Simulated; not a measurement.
# ScZn: heat capacity at 100 K, zero-point energy and entropy at 350 K from moments of the phonon spectrum

## Problem

A thermodynamic description of Sc–Zn alloys needs the vibrational heat capacity and entropy of each compound. It is convenient to store one characteristic temperature for a compound instead of its whole phonon spectrum. For ScZn, a metal with the CsCl structure, the spectrum has been computed, so the price of that economy can be found.

The parameter is Θ₂, the Debye temperature that reproduces the computed mean square frequency. Molar quantities refer to a mole of atoms, which is half a mole of ScZn.

| quantity | symbol | value | unit | origin |
| --- | --- | --- | --- | --- |
| Debye temperature that reproduces the mean square frequency of the computed spectrum | Θ_2 | 302.0 | K | computed [1] |
| geometric mean frequency of the spectrum | ν~_log | 139.6 | cm⁻¹ | computed [1] |
| temperature for the heat capacity | T | 100 | K | chosen condition |
| temperature for the entropy | T' | 350 | K | chosen condition |
| arithmetic mean frequency of the spectrum | ⟨ν~⟩ | 152.0 | cm⁻¹ | computed [1] |
| highest frequency of the spectrum | ν~_max | 247.7 | cm⁻¹ | computed [1] |

[1] Computed: unnamed code, DFT PBEsol, scalar-relativistic, plane waves, PAW; PAW set soft_1.

Constants: R = 8.3145 J/(mol K); k_B = 8.6173×10⁻⁵ eV/K; hc/k_B = 1.4388 K per cm⁻¹.

The frequencies come from a linear-response calculation with these settings:

The runs behind the computed values (settings):

| task | program | k mesh | q mesh or supercell | cutoff | occupations | volume an atom (Å³) | gap on the mesh (eV) |
| --- | --- | --- | --- | --- | --- | --- | --- |
| phonons by linear response | unnamed code | 12×12×12 | 4×4×4 | 420 eV | methfessel-paxton 0.2 eV | 17.991 | none |

(a) Find the heat capacity at 100 K from a Debye spectrum with Θ₂, and from an Einstein model with the same mean square frequency.

(b) Find the zero-point energy an atom for the Debye spectrum.

(c) Find the entropy at 350 K from the high-temperature series, and the Debye temperature that this entropy would call for.

(d) Judge against the sum over the full harmonic spectrum how well a single Θ₂ serves for all three quantities.

## Heat capacity when the upper modes are partly frozen

A harmonic mode has the mean energy ħω[½ + 1/(eˣ − 1)], with x = ħω/k_BT. Its derivative with respect to temperature is

C = k_B x²eˣ/(eˣ − 1)²

For small x this is k_B(1 − x²/12 + …). The first quantum correction to the Dulong–Petit value therefore depends only on ⟨ω²⟩, which is the reason for matching that moment.

The Debye approximation replaces the true spectrum by g(ω) = 3ω²/ω_D³ up to a cut-off ω_D. Its moments are ⟨ω²⟩ = (3/5)ω_D² and ⟨ω⟩ = (3/4)ω_D. Averaging C over this shape gives

C_D = 9R I/x_D³, with I = ∫₀^(x_D) t⁴eᵗ/(eᵗ − 1)² dt

The upper limit is

x_D = Θ₂/T = 302.0 K / 100 K = 3.020

The integral is done by Simpson's rule with eight intervals:

Integrand t⁴eᵗ/(eᵗ − 1)² at 9 even points from 0 to the upper limit (arithmetic):

| t | integrand | Simpson weight |
| --- | --- | --- |
| 0 | 0 | 1 |
| 0.3775 | 0.1408 | 4 |
| 0.7550 | 0.5437 | 2 |
| 1.133 | 1.154 | 4 |
| 1.510 | 1.892 | 2 |
| 1.887 | 2.670 | 4 |
| 2.265 | 3.403 | 2 |
| 2.643 | 4.023 | 4 |
| 3.020 | 4.487 | 1 |

Each integrand is multiplied by its weight, the products are added, and the sum is multiplied by a third of the step, 0.3775/3. The result is I = 6.054; the rounded entries can shift its last figure by one. Then

C_D = 9 × 8.3145 J/(mol K) × 6.054 / 3.020³ = 16.45 J/(mol K)

The Einstein model puts all modes at one frequency. Equal mean squares require Θ_E = √(3/5) Θ₂, so

x_E = √0.6 × 3.020 = 2.339

With e^(x_E) = 10.37 and (e^(x_E) − 1)² = 87.81,

C_E = 3 × 8.3145 J/(mol K) × 2.339² × 10.37 / 87.81 = 16.12 J/(mol K)

## Zero-point energy and the mean frequency

Each atom brings three modes, and each mode has the zero-point energy ħω/2. For any harmonic spectrum the sum is (3/2)ħ⟨ω⟩ an atom. The Debye shape turns this into

Z = (9/8) k_BΘ₂ = (9/8) × 8.6173×10⁻⁵ eV/K × 302.0 K × 10³ meV/eV = 29.28 meV

The assumption about ⟨ω⟩ can be tested directly. The cut-off that belongs to Θ₂ is

ν̃_D = 302.0 K / (1.4388 K per cm⁻¹) = 209.9 cm⁻¹

The computed mean is 152.0 cm⁻¹, so its ratio to the cut-off is 0.724, where the Debye shape requires 0.75.

## Entropy and the geometric mean frequency

For small x the entropy of a mode is k_B(1 − ln x + x²/24 + …). Averaging the logarithm brings in the geometric mean frequency:

S = 3R[1 + ln(k_BT′/ħω_log) + ⟨x²⟩/24]

No shape has been assumed, but the temperature must be high enough for the series to converge quickly. At 350 K even the highest mode has x of only about 1.

The second moment gives ⟨x²⟩ = 0.6(Θ₂/T′)². With Θ₂/T′ = 0.8629, the last term is 0.6 × 0.7445/24 = 0.01861, and

S = 3 × 8.3145 J/(mol K) × [1 + ln(350/(1.4388 × 139.6)) + 0.01861] = 39.26 J/(mol K)

For a Debye shape ⟨ln ω⟩ = ln ω_D − 1/3. The Debye temperature with the computed geometric mean is therefore

Θ₀ = e^(1/3) × 1.4388 K per cm⁻¹ × 139.6 cm⁻¹ = 280.3 K

## What the shape of the spectrum costs

| quantity | this estimate | held against | unit | estimate less reference |
| --- | --- | --- | --- | --- |
| Debye heat capacity at 100 K, against the sum over the full harmonic spectrum | 16.45 | 16.84 (a) | J/(mol K) | −0.39 (−2.3 %) |
| Einstein heat capacity at 100 K, against the sum over the full harmonic spectrum | 16.12 | 16.84 (a) | J/(mol K) | −0.72 (−4.3 %) |
| zero-point energy an atom, against the sum over the full harmonic spectrum | 29.28 | 28.27 (a) | meV | +1.0 (+3.6 %) |
| entropy at 350 K, against the sum over the full harmonic spectrum | 39.26 | 39.25 (a) | J/(mol K) | +0.010 (+0.0 %) |

(a) Full calculation, as in [1].

The reference is the harmonic sum over the same computed spectrum from which the moments were taken. The differences therefore measure the loss from simplifying the spectrum, not the accuracy of PBEsol for ScZn.

The zero-point energy is 3.6 % too high, and the cause is shown by the ratio above. The energy is proportional to ⟨ω⟩, and the Debye shape overstates ⟨ω⟩ by just this amount.

The heat capacities are too low, by 2.3 % for Debye and 4.3 % for Einstein. The sign for the Einstein model can be proved. The mode formula can be written as

C/k_B = (x/2)²/sinh²(x/2) = ∏ₙ (1 + x²/4π²n²)⁻², n = 1, 2, 3, …

The logarithm of every factor is a convex function of x², so C is convex in x² too. Its average over a spectrum is then at least its value at the average x². An Einstein model with the right ⟨ω²⟩ is thus a lower bound.

The Debye shape restores part of the missing spread. The computed spectrum is broader still: it has a lower mean at the same mean square, and it reaches 247.7 cm⁻¹, well above the Debye cut-off. The full calculation shows the modes gathered in a low and a high group, a wider spread than the Debye shape has at the same mean square, and this leaves the remaining Debye deficit.

The entropy agrees within the rounding of the inputs, but this is no success of a one-parameter model. The series was given two moments of the spectrum, including the geometric mean that nearly fixes the answer. A Debye model with Θ₂ alone would replace Θ₀ by Θ₂ in the logarithm and lower S by 3R ln(Θ₂/Θ₀). With Θ₂/Θ₀ = 1.077, that is about 2 J/(mol K), or 5 %.

The three quantities thus ask for different Debye temperatures. Differentiating C_D gives

d ln C_D/d ln Θ = x_D f(x_D)/I − 3 ≈ −0.8

where f(x_D) is the last integrand in the table. The heat capacity at 100 K would be matched by a Θ about 3 % below Θ₂, and the zero-point energy by one about 3.5 % below. One slightly lowered value would serve both, but the entropy needs a reduction of about 7 %. For ScZn a single Θ₂ is therefore good to a few per cent in the first two quantities and to about 5 % in the entropy; adding the geometric mean removes the entropy error.

This verdict does not extend to a few tens of kelvin and below. There the heat capacity is governed by the low-frequency acoustic modes, which Θ₂ does not fix, and the Einstein model wrongly falls off exponentially. A measured C_P of this metal would also contain contributions from conduction electrons, thermal expansion and anharmonicity, which are absent from both sides of the comparison.

Wall times in the study that this comes from, which may hold more runs than are used here (PBEsol, ScZn, 2 atoms, k-mesh 12×12×12, cutoff 420 eV), all on 4 threads of Arm Neoverse V1, shared host:

| run | q-mesh | runs | wall time |
| --- | --- | --- | --- |
| cell relaxation | – | 2 | 4 to 5.6 s each |
| DFPT phonons | 4×4×4 | 1 | 4.6 min |

[Starting structures of one or more of these runs were taken from the Crystallography Open Database.]
